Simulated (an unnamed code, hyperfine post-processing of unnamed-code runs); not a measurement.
# A contact shift by hand: 7Li in Li2MnSiO4

A spin-polarised calculation (DFT, PBEsol+U, plane-wave PAW, default files (PAW set soft_2), collinear spin, scalar-relativistic; the unnamed code) with all Mn moments parallel (S = 2.5 each) puts a spin density ρ↑ − ρ↓ of -0.001807 e/Å³, counted along the moments, at one Li nucleus (4 Mn through links of 102 to 105° (4)). Take g = 2, spin-only moments and Θ = 0 K (a pure Curie law); γ/2π of 7Li is 16.5483 MHz/T.

**Task.** Find the contact field, the hyperfine constant and the contact shift at 298 K and 380 K, supposing that the crystal is a paramagnet with these local moments at both.

1. A spin density ρ_s carries a moment density μB ρ_s, and the contact field is B_c = (2μ₀/3) μB ρ_s. For 1 e/Å³ that is 7.769 T, so B_c = -0.01404 T.

2. With H = A S·I summed over the ions, A = γB_c/(2πS) = 16.5483 × −0.01404 / 2.5 = -0.0929 MHz.

3. In a field B0 the paramagnet reaches only a fraction of saturation, M/M_sat = g μB (S + 1) B0 / [3 k_B (T − Θ)]. At 298 K this is 5.2595e-03 per tesla, or 1.24 % at 2.35 T.

4. The shift is that fraction of B_c over B0, so B0 drops out: δ = -0.01404 × 5.2595e-03 × 10⁶ = -74 ppm at 298 K.

5. At 380 K it scales by (298 − Θ)/(380 − Θ) = 0.784, to -58 ppm.

6. The sign says that the spin at the nucleus is opposite to the Mn moments, as where spin polarisation outweighs delocalisation. Over this level and the 2 others of the session's ladder with the same moment and an open gap (any hybrids aside), the field runs from -0.0577 to -0.0140 T. Orbital and pseudocontact parts are not included.

Measured cost: 35 s on 4 threads of Arm Neoverse V1, shared host (unnamed code, SCF and fields at the nuclei, PBEsol+U, spin-polarised, Li2MnSiO4, 16 atoms, k-mesh 5×5×4, cutoff 420 eV).

[Hosts, paths, dates, database ids (printed as entryN), source tags and the programs' standing remarks are cut or masked in the printed files.]
